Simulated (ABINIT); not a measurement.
# Beyond one shot: BaF2 (Frankdicksonite), part 2 of 2

How far does self-consistency move the gap of BaF2 (Frankdicksonite)?

ABINIT 10.8.3; LDA and many-body steps on it, plane waves. Known limits of the many-body steps: not at the basis limit; no spin-orbit coupling.

So far. Step 17 (QSGW, cycle 5): Against the cycle before, the gap moves by −0.098 eV.

## Step 19: Screening, 4×4×4 mesh, 46 bands, screening to 87.1 eV

This step: RPA screening on LDA from quasiparticle energies and orbitals, plane waves, norm-conserving pseudopotentials.

The input, run.abi:

```
acell 3*1.0 Angstrom
rprim 
  0.000000000000 3.100050000000 3.100050000000
  3.100050000000 0.000000000000 3.100050000000
  3.100050000000 3.100050000000 0.000000000000
ntypat 2
znucl 56 9
natom 3
typat 1 2 2
xred 
  0.000000000000 0.000000000000 0.000000000000
  0.250000000000 0.250000000000 0.250000000000
  0.750000000000 0.750000000000 0.750000000000
pp_dirpath "pseudos"
pseudos "Ba.upf, F.upf"
ecut 36
ngkpt 4 4 4
nshiftk 1
shiftk 0 0 0
kptopt 1
chksymbreak 0
istwfk *1
occopt 1
irdwfk 1
optdriver 3
nband 46
ecuteps 3.2
inclvkb 2
awtr 1
symchi 1
irdqps 1
gwcalctyp 28
nqptdm 7
qptdm 
  0.2500000000 0.0000000000 0.0000000000
  0.5000000000 0.0000000000 0.0000000000
  0.2500000000 0.2500000000 0.0000000000
  0.5000000000 0.2500000000 0.0000000000
  -0.2500000000 0.2500000000 0.0000000000
  0.5000000000 0.5000000000 0.0000000000
  -0.2500000000 0.5000000000 0.2500000000
indata_prefix "in"
outdata_prefix "out"
tmpdata_prefix "tmp"
```

The input, mrgscr.stdin:

```
2
merged
q0_SCR
out_SCR
1
```

The run is started by

```console
> OMP_NUM_THREADS=1 mpirun -n 4 abinit run.abi > log; mrgscr < mrgscr.stdin
```

Run time: 7.5 s. Hardware: 4 MPI ranks of Arm Neoverse V2, shared host; peak memory 0.63 GiB; 30 s of CPU time.

Numbers from this step:

* plasma frequency: 23.57 eV
* plane waves in the screening matrix: 113

This screening reads the quasiparticle levels of the cycle before.

## Step 20: QSGW, cycle 6

This step: QSGW on LDA, plane waves, norm-conserving pseudopotentials.

run.abi, as its differences from that of step 19:

```diff
@@ -24,12 +24,10 @@
 irdwfk 1
-optdriver 3
+optdriver 4
 nband 46
-ecuteps 3.2
-inclvkb 2
-awtr 1
-symchi 1
-irdqps 1
 gwcalctyp 28
-nqptdm 7
-qptdm 
+ecutsigx 36
+symsigma 0
+nkptgw 8
+kptgw 
+  0.0000000000 0.0000000000 0.0000000000
   0.2500000000 0.0000000000 0.0000000000
@@ -41,2 +39,16 @@
   -0.2500000000 0.5000000000 0.2500000000
+bdgw 
+  4 18
+  4 18
+  4 18
+  4 18
+  4 18
+  4 18
+  4 18
+  4 18
+ecuteps 3.2
+irdscr 1
+ppmodel 1
+irdqps 1
+rhoqpmix 0.3
 indata_prefix "in"
```

The run is started by

```console
> OMP_NUM_THREADS=1 mpirun -n 4 abinit run.abi > log
```

Run time: 63 s. Hardware: 4 MPI ranks; peak memory 1.4 GiB; 4.2 min of CPU time.

This step gave:

| Item | Value |
| --- | --- |
| quasiparticle gap on the mesh | 11.16 eV |
| gap of the density functional on the mesh | 6.433 eV |
| k of the valence top | -0.25, 0.25, 0 |
| k of the conduction bottom | 0, 0, 0 |
| least direct quasiparticle gap on the computed points | 11.29 eV |

Against the cycle before, the gap moves by −0.068 eV.

## Step 21: Screening, 4×4×4 mesh, 46 bands, screening to 87.1 eV

This step: RPA screening on LDA, plane waves, norm-conserving pseudopotentials.

The input, run.abi:

```
acell 3*1.0 Angstrom
rprim 
  0.000000000000 3.100050000000 3.100050000000
  3.100050000000 0.000000000000 3.100050000000
  3.100050000000 3.100050000000 0.000000000000
ntypat 2
znucl 56 9
natom 3
typat 1 2 2
xred 
  0.000000000000 0.000000000000 0.000000000000
  0.250000000000 0.250000000000 0.250000000000
  0.750000000000 0.750000000000 0.750000000000
pp_dirpath "pseudos"
pseudos "Ba.upf, F.upf"
ecut 36
ngkpt 4 4 4
nshiftk 1
shiftk 0 0 0
kptopt 1
chksymbreak 0
istwfk *1
occopt 1
irdwfk 1
optdriver 3
nband 46
ecuteps 3.2
inclvkb 2
awtr 1
symchi 1
gwcalctyp 28
mbpt_sciss 4.949 eV
nqptdm 1
qptdm 
  0 0 0
indata_prefix "in"
outdata_prefix "out"
tmpdata_prefix "tmp"
```

It took 3.5 s on 4 MPI ranks; peak memory 0.63 GiB.

Numbers from this step:

| Quantity | Value |
| --- | --- |
| ε∞ with local fields, on this mesh, along the program's q direction | 1.964 |
| the same without local fields | 2.123 |
| plasma frequency | 23.57 eV |
| plane waves in the screening matrix | 113 |

This screening uses the functional's bands under a rigid shift, the mean opening of the cycle before.

## Step 22: Screening, 4×4×4 mesh, 46 bands, screening to 87.1 eV

This step: RPA screening on LDA from quasiparticle energies and orbitals, plane waves, norm-conserving pseudopotentials.

run.abi, as its differences from that of step 21:

```diff
@@ -30,7 +30,13 @@
 symchi 1
+irdqps 1
 gwcalctyp 28
-mbpt_sciss 4.949 eV
-nqptdm 1
+nqptdm 7
 qptdm 
-  0 0 0
+  0.2500000000 0.0000000000 0.0000000000
+  0.5000000000 0.0000000000 0.0000000000
+  0.2500000000 0.2500000000 0.0000000000
+  0.5000000000 0.2500000000 0.0000000000
+  -0.2500000000 0.2500000000 0.0000000000
+  0.5000000000 0.5000000000 0.0000000000
+  -0.2500000000 0.5000000000 0.2500000000
 indata_prefix "in"
```

mrgscr.stdin is that of step 19.

The run is started by

```console
> OMP_NUM_THREADS=1 mpirun -n 4 abinit run.abi > log; mrgscr < mrgscr.stdin
```

The job ended after 7.5 s (4 MPI ranks; peak memory 0.63 GiB).

This step gave:

| Property | Result |
| --- | --- |
| plasma frequency | 23.57 eV |
| plane waves in the screening matrix | 113 |

This screening reads the quasiparticle levels of the cycle before.

## Step 23: QSGW, cycle 7

This step: QSGW on LDA, plane waves, norm-conserving pseudopotentials.

run.abi, as its differences from that of step 22:

```diff
@@ -24,12 +24,10 @@
 irdwfk 1
-optdriver 3
+optdriver 4
 nband 46
-ecuteps 3.2
-inclvkb 2
-awtr 1
-symchi 1
-irdqps 1
 gwcalctyp 28
-nqptdm 7
-qptdm 
+ecutsigx 36
+symsigma 0
+nkptgw 8
+kptgw 
+  0.0000000000 0.0000000000 0.0000000000
   0.2500000000 0.0000000000 0.0000000000
@@ -41,2 +39,16 @@
   -0.2500000000 0.5000000000 0.2500000000
+bdgw 
+  4 18
+  4 18
+  4 18
+  4 18
+  4 18
+  4 18
+  4 18
+  4 18
+ecuteps 3.2
+irdscr 1
+ppmodel 1
+irdqps 1
+rhoqpmix 0.3
 indata_prefix "in"
```

The run is started by

```console
> OMP_NUM_THREADS=1 mpirun -n 4 abinit run.abi > log
```

Wall time 63 s (4 MPI ranks); peak memory 1.4 GiB; 4.2 min of CPU time.

Numbers from this step:

* quasiparticle gap on the mesh: 11.13 eV
* gap of the density functional on the mesh: 6.433 eV
* k of the valence top: -0.25, 0.25, 0
* k of the conduction bottom: 0, 0, 0
* least direct quasiparticle gap on the computed points: 11.25 eV

Against the cycle before, the gap moves by −0.035 eV.

## Step 24: Screening, 4×4×4 mesh, 46 bands, screening to 87.1 eV

This step: RPA screening on LDA, plane waves, norm-conserving pseudopotentials.

The input, run.abi:

```
acell 3*1.0 Angstrom
rprim 
  0.000000000000 3.100050000000 3.100050000000
  3.100050000000 0.000000000000 3.100050000000
  3.100050000000 3.100050000000 0.000000000000
ntypat 2
znucl 56 9
natom 3
typat 1 2 2
xred 
  0.000000000000 0.000000000000 0.000000000000
  0.250000000000 0.250000000000 0.250000000000
  0.750000000000 0.750000000000 0.750000000000
pp_dirpath "pseudos"
pseudos "Ba.upf, F.upf"
ecut 36
ngkpt 4 4 4
nshiftk 1
shiftk 0 0 0
kptopt 1
chksymbreak 0
istwfk *1
occopt 1
irdwfk 1
optdriver 3
nband 46
ecuteps 3.2
inclvkb 2
awtr 1
symchi 1
gwcalctyp 28
mbpt_sciss 4.915 eV
nqptdm 1
qptdm 
  0 0 0
indata_prefix "in"
outdata_prefix "out"
tmpdata_prefix "tmp"
```

Wall time 3.5 s (4 MPI ranks); peak memory 0.63 GiB; 14 s of CPU time.

This step gave:

| Item | Value |
| --- | --- |
| ε∞ with local fields, on this mesh, along the program's q direction | 1.965 |
| the same without local fields | 2.125 |
| plasma frequency | 23.57 eV |
| plane waves in the screening matrix | 113 |

This screening uses the functional's bands under a rigid shift, the mean opening of the cycle before.

## Step 25: Screening, 4×4×4 mesh, 46 bands, screening to 87.1 eV

This step: RPA screening on LDA from quasiparticle energies and orbitals, plane waves, norm-conserving pseudopotentials.

run.abi, as its differences from that of step 24:

```diff
@@ -30,7 +30,13 @@
 symchi 1
+irdqps 1
 gwcalctyp 28
-mbpt_sciss 4.915 eV
-nqptdm 1
+nqptdm 7
 qptdm 
-  0 0 0
+  0.2500000000 0.0000000000 0.0000000000
+  0.5000000000 0.0000000000 0.0000000000
+  0.2500000000 0.2500000000 0.0000000000
+  0.5000000000 0.2500000000 0.0000000000
+  -0.2500000000 0.2500000000 0.0000000000
+  0.5000000000 0.5000000000 0.0000000000
+  -0.2500000000 0.5000000000 0.2500000000
 indata_prefix "in"
```

mrgscr.stdin is that of step 22.

The run is started by

```console
> OMP_NUM_THREADS=1 mpirun -n 4 abinit run.abi > log; mrgscr < mrgscr.stdin
```

The job ended after 7.5 s (4 MPI ranks; peak memory 0.63 GiB).

Numbers from this step:

- plasma frequency: 23.57 eV
- plane waves in the screening matrix: 113

This screening reads the quasiparticle levels of the cycle before.

## Step 26: QSGW, cycle 8

This step: QSGW on LDA, plane waves, norm-conserving pseudopotentials.

run.abi, as its differences from that of step 25:

```diff
@@ -24,12 +24,10 @@
 irdwfk 1
-optdriver 3
+optdriver 4
 nband 46
-ecuteps 3.2
-inclvkb 2
-awtr 1
-symchi 1
-irdqps 1
 gwcalctyp 28
-nqptdm 7
-qptdm 
+ecutsigx 36
+symsigma 0
+nkptgw 8
+kptgw 
+  0.0000000000 0.0000000000 0.0000000000
   0.2500000000 0.0000000000 0.0000000000
@@ -41,2 +39,16 @@
   -0.2500000000 0.5000000000 0.2500000000
+bdgw 
+  4 18
+  4 18
+  4 18
+  4 18
+  4 18
+  4 18
+  4 18
+  4 18
+ecuteps 3.2
+irdscr 1
+ppmodel 1
+irdqps 1
+rhoqpmix 0.3
 indata_prefix "in"
```

The run is started by

```console
> OMP_NUM_THREADS=1 mpirun -n 4 abinit run.abi > log
```

Run time: 63 s. Hardware: 4 MPI ranks; peak memory 1.4 GiB.

Numbers from this step:

```
quasiparticle gap on the mesh                         : 11.11 eV
gap of the density functional on the mesh             : 6.433 eV
k of the valence top                                  : -0.25, 0.25, 0
k of the conduction bottom                            : 0, 0, 0
least direct quasiparticle gap on the computed points : 11.24 eV
```

Against the cycle before, the gap moves by −0.014 eV.

## Step 27: Side by side

Times are wall times on 4 MPI ranks of Arm Neoverse V2, shared host, good to a factor of about two. A run's time includes the screening step that it read.

```
          run   mesh  bands  screening cutoff (eV)  DFT gap (eV)  gap on the mesh (eV)  direct (eV)  ε∞ used  time
         G0W0  4×4×4     46                   87.1         6.433                 9.768        9.886     2.30  13 s
QSGW, cycle 1  4×4×4     46                   87.1         6.433                10.422       10.546     2.30  72 s
QSGW, cycle 2  4×4×4     46                   87.1         6.433                11.278       11.407     2.00  74 s
QSGW, cycle 3  4×4×4     46                   87.1         6.433                11.401       11.530     1.96  74 s
QSGW, cycle 4  4×4×4     46                   87.1         6.433                11.327       11.455     1.95  74 s
QSGW, cycle 5  4×4×4     46                   87.1         6.433                11.229       11.356     1.96  74 s
QSGW, cycle 6  4×4×4     46                   87.1         6.433                11.161       11.288     1.96  74 s
QSGW, cycle 7  4×4×4     46                   87.1         6.433                11.126       11.252     1.96  74 s
QSGW, cycle 8  4×4×4     46                   87.1         6.433                11.112       11.238     1.97  74 s
```

## Step 28: Outcome

```yaml
g0w0: 9.768 eV
qsgw_cycle_1: 10.422 eV
qsgw_cycle_2: 11.278 eV
qsgw_cycle_3: 11.401 eV
qsgw_cycle_4: 11.327 eV
qsgw_cycle_5: 11.229 eV
qsgw_cycle_6: 11.161 eV
qsgw_cycle_7: 11.126 eV
qsgw_cycle_8: 11.112 eV
known_limits: not at the basis limit; no spin-orbit coupling
```

Only the bands that the input lists are updated; the others, empty or deep, keep the functional's energies or take a rigid shift. QSGW ends at 11.11 eV, +1.34 eV from G0W0, after 8 cycles that took 9.7 min beside the first screening; the last moved the gap by 0.014 eV. Bands and cutoff are finite, so the gap is not at the basis limit. The miss can reach some tenths of an eV and take either sign; the mesh is an error of its own. In the updated screening the q = 0 part is built from Kohn-Sham bands under a rigid shift, the other q from the quasiparticle levels. The many-body steps are scalar-relativistic: spin-orbit coupling is not in them.

[Paths, hosts, dates, memory and timing lines, banners, echoed tables and standing remarks are left out of the program output.]

[Logs are printed without paths, hosts, clocks, repeated set-up lines and the standing remarks that a program may print on its own settings, such as how far it seeks lower states.]

[Runs of the session that timed out or met a known fault of the program may be left out.]

[Hosts, paths, dates, database ids (printed as entryN), source tags and the programs' standing remarks are cut or masked in the printed files.]

[G0W0 gaps are taken among the corrected bands and points alone; a level outside them can change the order at an edge.]

[Where the unnamed code stands beside ABINIT at settings called matched, ABINIT's density can come from a denser mesh and the files from another edition; pairs whose starting gaps differed by over 0.03 eV were left out, so agreement reads better than it is.]
